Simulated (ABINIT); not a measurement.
# TlBr (Pm-3m): G0W0 with ABINIT, start to end, part 3 of 3

Aim: the G0W0 gap of TlBr (Pm-3m) on PBE, step by step.

ABINIT 10.8.3; PBE and many-body steps on it, plane waves. Known limits of the many-body steps: not at the basis limit; no spin-orbit coupling; coarse k mesh.

So far. Step 4 (Empty states on the mesh, 4×4×4 mesh, 197 bands): On this mesh the gap is 1.862 eV. Step 5 (Screening, 4×4×4 mesh, 189 bands, screening to 179.6 eV): Local fields lower ε∞ by 14 %. On a Γ-centred mesh this coarse the value itself is usually too large, while a short band sum pulls it down.

## (6) Self-energy, 4×4×4 mesh, 189 bands, screening to 179.6 eV

The self-energy is evaluated for the states that the input lists, and the levels follow from it, in one-shot runs by the linearised quasiparticle equation.

This step: G0W0 on PBE, plane waves, norm-conserving pseudopotentials.

Contents of run.abi:

```
acell 3*1.0 Angstrom
rprim 
  3.980000000000 0.000000000000 0.000000000000
  0.000000000000 3.980000000000 0.000000000000
  0.000000000000 0.000000000000 3.980000000000
ntypat 2
znucl 81 35
natom 2
typat 1 2
xred 
  0.000000000000 0.000000000000 0.000000000000
  0.500000000000 0.500000000000 0.500000000000
pp_dirpath "pseudos"
pseudos "Tl.upf, Br.upf"
ecut 34
ngkpt 4 4 4
nshiftk 1
shiftk 0 0 0
kptopt 1
chksymbreak 0
istwfk *1
occopt 1
irdwfk 1
optdriver 4
nband 189
gwcalctyp 0
ecutsigx 34
symsigma 1
nkptgw 2
kptgw 
  0.5000000000 0.0000000000 0.0000000000
  0.0000000000 0.0000000000 0.0000000000
bdgw 
  17 22
  17 21
ecuteps 6.6
irdscr 1
ppmodel 1
indata_prefix "in"
outdata_prefix "out"
tmpdata_prefix "tmp"
```

Launch:

```
$ OMP_NUM_THREADS=1 mpirun -n 8 abinit run.abi > log
```

Numbers of over 12 decimals in the logs are rounded to 6 here.

The log of the run:

```text
.Version 10.8.3 of ABINIT. v10.8.2 released Aug 2026.

 Symmetries : space group Pm -3 m (#221); Bravais cP (primitive cubic)
[... echo of the input left out ...]
== DATASET  1 ==================================================================
-   mpi_nproc: 8, omp_nthreads: 1 (-1 if OMP is not activated)

--- !DatasetInfo
iteration_state: {dtset: 1, }
dimensions: {natom: 2, nkpt: 10, mband: 189, nsppol: 1, nspinor: 1, nspden: 1, mpw: 4068, }
cutoff_energies: {ecut:  34.0, pawecutdg:  -1.0, }
electrons: {nelect:   3.80000000E+01, charge:   0.00000000E+00, occopt:   1.00000000E+00, tsmear:   1.00000000E-02, }

 SIGMA: Calculation of the GW corrections

 Based on a program developped by R.W. Godby, V. Olevano, G. Onida, and L. Reining.
 Incorporated in ABINIT by V. Olevano, G.-M. Rignanese, and M. Torrent.
.Using double precision arithmetic ; gwpc =  8

[... cell and pseudopotentials left out ...]
--------------------------------------------------------------------------------

 ==== K-mesh for the wavefunctions ====
 Number of points in the irreducible wedge :    10
[... list of points left out ...]
 Together with 48 symmetry operations and time-reversal symmetry
 yields    64 points in the full Brillouin Zone.

 ==== Q-mesh for screening function ====
 Number of points in the irreducible wedge :    10
[... list of points left out ...]
 Together with 48 symmetry operations and time-reversal symmetry
 yields    64 points in the full Brillouin Zone.

 vcoul_init : cutoff-mode = AUXILIARY_FUNCTION
 q-points for optical limit:   1
     1)      0.000010    0.000020    0.000030
 setmesh: FFT mesh size selected  =    40x   40x   40
          total number of points  =        64000

 Number of electrons calculated from density =   38.0000; Expected =   38.0000
 average of density, n =  0.089318
 r_s =    1.3878
 omega_plasma =   28.8287 [eV]

 === KS Band Gaps ===
  >>>> For spin  1
   Minimum direct gap =   1.8625 [eV], located at k-point      :   0.5000  0.0000  0.0000
   Fundamental gap    =   1.8625 [eV], Top of valence bands at :   0.5000  0.0000  0.0000
                                       Bottom of conduction at :   0.5000  0.0000  0.0000
 SIGMA fundamental parameters:
 PLASMON POLE MODEL  1
 number of plane-waves for SigmaX                 3959
 number of plane-waves for SigmaC and W            341
 number of plane-waves for wavefunctions          3959
 number of bands                                   189
 number of independent spin polarizations            1
 number of spinorial components                      1
 number of k-points in IBZ                          10
 number of q-points in IBZ                          10
 number of symmetry operations                      48
 number of k-points in BZ                           64
 number of q-points in BZ                           64
 number of frequencies for dSigma/dE                 9
 frequency step for dSigma/dE [eV]                0.25
 number of omega for Sigma on real axis              0
 max omega for Sigma on real axis  [eV]           0.00
 zcut for avoiding poles [eV]                     0.10

 EPSILON^-1 parameters (SCR file):
 dimension of the eps^-1 matrix on file            341
 dimension of the eps^-1 matrix used               341
 number of plane-waves for wavefunctions          3959
 number of bands                                   189
 number of q-points in IBZ                          10
 number of frequencies                               2
 number of real frequencies                          1
 number of imag frequencies                          1

 matrix elements of self-energy operator (all in [eV])

 Perturbative Calculation

--- !SelfEnergy_ee
iteration_state: {dtset: 1, }
kpoint     : [   0.500,    0.000,    0.000, ]
spin       : 1
KS_gap     :    1.862
QP_gap     :    3.471
Delta_QP_KS:    1.609
data: !SigmaeeData |
     Band     E0 <VxcDFT>   SigX SigC(E0)      Z dSigC/dE  Sig(E)    E-E0       E
       17   3.024 -14.779 -19.802   2.667   0.795  -0.258 -16.652  -1.873   1.150
       18   3.024 -14.779 -19.802   2.667   0.795  -0.258 -16.652  -1.873   1.150
       19   3.826 -14.940 -18.381   1.533   0.807  -0.239 -16.480  -1.541   2.285
       20   5.688  -9.447  -6.169  -3.197   0.832  -0.202  -9.379   0.068   5.757
       21   9.598 -10.016  -5.523  -3.905   0.825  -0.212  -9.530   0.486  10.083
       22   9.598 -10.016  -5.523  -3.905   0.825  -0.212  -9.530   0.486  10.083

--- !SelfEnergy_ee
iteration_state: {dtset: 1, }
kpoint     : [   0.000,    0.000,    0.000, ]
spin       : 1
KS_gap     :    8.321
QP_gap     :   10.357
Delta_QP_KS:    2.036
data: !SigmaeeData |
     Band     E0 <VxcDFT>   SigX SigC(E0)      Z dSigC/dE  Sig(E)    E-E0       E
       17   2.525 -13.885 -18.874   2.685   0.794  -0.260 -15.713  -1.828   0.697
       18   2.525 -13.885 -18.874   2.685   0.794  -0.260 -15.713  -1.828   0.697
       19   2.525 -13.885 -18.874   2.685   0.794  -0.260 -15.713  -1.828   0.697
       20  10.846  -8.544  -4.214  -4.079   0.826  -0.210  -8.336   0.208  11.054
       21  10.846  -8.544  -4.214  -4.079   0.826  -0.210  -8.336   0.208  11.054

== END DATASET(S) ==============================================================
================================================================================

 -outvars: echo values of variables after computation  --------
           etotal      0.0000000000E+00
            nband         189
             nkpt          10
          spgroup         221
 [... the other variables as echoed above ...]

 Calculation completed.
```

The job ended after 21 s (8 MPI ranks of Arm Neoverse V2, shared host; peak memory 2.2 GiB).

This step gave:

```
G0W0 gap on the points computed              : 3.472 eV
starting gap on the mesh                     : 1.862 eV
k of the valence top                         : 0.5, 0, 0
k of the conduction bottom                   : 0.5, 0, 0
Z at the valence top                         : 0.807
Z at the conduction bottom                   : 0.832
least direct G0W0 gap on the computed points : 3.472 eV
```

The gap on the mesh goes from 1.86 eV to 3.47 eV, a correction of +1.61 eV.

Limits: finite bands, cutoff and mesh; no spin-orbit coupling; coarse k mesh. v1 is the top filled band, c1 the lowest empty one. Levels before and after the correction, in eV, zero at the valence-band top of each column:

|  | conduction bottom | valence top |
| --- | --- | --- |
| Kohn-Sham | 1.86 | 0.00 |
| G0W0 | 3.47 | 0.00 |

|  | level | energy (eV) |
| --- | --- | --- |
| Kohn-Sham | (0.5 0 0) v3-v2 | -0.802 |
| Kohn-Sham | (0.5 0 0) v1 | 0.000 |
| Kohn-Sham | (0.5 0 0) c1 | 1.862 |
| Kohn-Sham | (0.5 0 0) c2-c3 | 5.772 |
| G0W0 | (0.5 0 0) v3-v2 | -1.135 |
| G0W0 | (0.5 0 0) v1 | 0.000 |
| G0W0 | (0.5 0 0) c1 | 3.472 |
| G0W0 | (0.5 0 0) c2-c3 | 7.798 |

## (7) Where the time went

Times are wall times on 8 MPI ranks of Arm Neoverse V2, shared host, good to a factor of about two.

| step | time | share | memory (GiB) |
| --- | --- | --- | --- |
| ground state | 12 s | 5 % | 0.57 |
| bands along the symmetry lines | 13 s | 6 % | 0.56 |
| empty states on the mesh | 99 s | 43 % | 7.4 |
| screening | 86 s | 37 % | 2.4 |
| self-energy | 21 s | 9 % | 2.2 |

## (8) Summary of results

| Item | Value |
| --- | --- |
| PBE gap | 1.86 eV, direct |
| G0W0 gap on the mesh | 3.47 eV |
| GW settings | 4×4×4 mesh, 189 bands, screening to 179.6 eV, Godby-Needs plasmon pole |
| known limits | not at the basis limit; no spin-orbit coupling; coarse k mesh |

What this shows: G0W0 moves the gap on the mesh from 1.86 eV to 3.47 eV (+1.61 eV), with Z of 0.81 and 0.83 at the edges. Local fields lower the RPA ε∞ on this mesh from 7.55 to 6.52; a Γ-centred mesh this coarse tends to raise both, most where the direct gap is narrow, while a short band sum lowers them. Only 2 of the mesh's irreducible points were corrected, so a valley elsewhere could overtake. Bands and cutoff are finite, so the gap is not at the basis limit. The miss can reach some tenths of an eV and take either sign; the mesh is an error of its own. In the G0W0 run levels were corrected at 2 k points alone, so a gap called «on the mesh» is the least over those, and an edge elsewhere would be missed. The 4×4×4 mesh is coarse for this cell, which bears on the long-range parts of exchange and screening. Where an edge is built on 6p states of lead, bismuth or thallium, scalar-relativistic gaps usually stand too wide, by a few tenths to over one eV. The many-body steps are scalar-relativistic: spin-orbit coupling is not in them.

[Paths, hosts, dates, memory and timing lines, banners, echoed tables and standing remarks are left out of the program output.]

[Logs are printed without paths, hosts, clocks, repeated set-up lines and the standing remarks that a program may print on its own settings, such as how far it seeks lower states.]

[Runs of the session that timed out or met a known fault of the program may be left out.]

[Hosts, paths, dates, database ids (printed as entryN), source tags and the programs' standing remarks are cut or masked in the printed files.]

[G0W0 gaps are taken among the corrected bands and points alone; a level outside them can change the order at an edge.]

[Where the unnamed code stands beside ABINIT at settings called matched, ABINIT's density can come from a denser mesh and the files from another edition; pairs whose starting gaps differed by over 0.03 eV were left out, so agreement reads better than it is.]
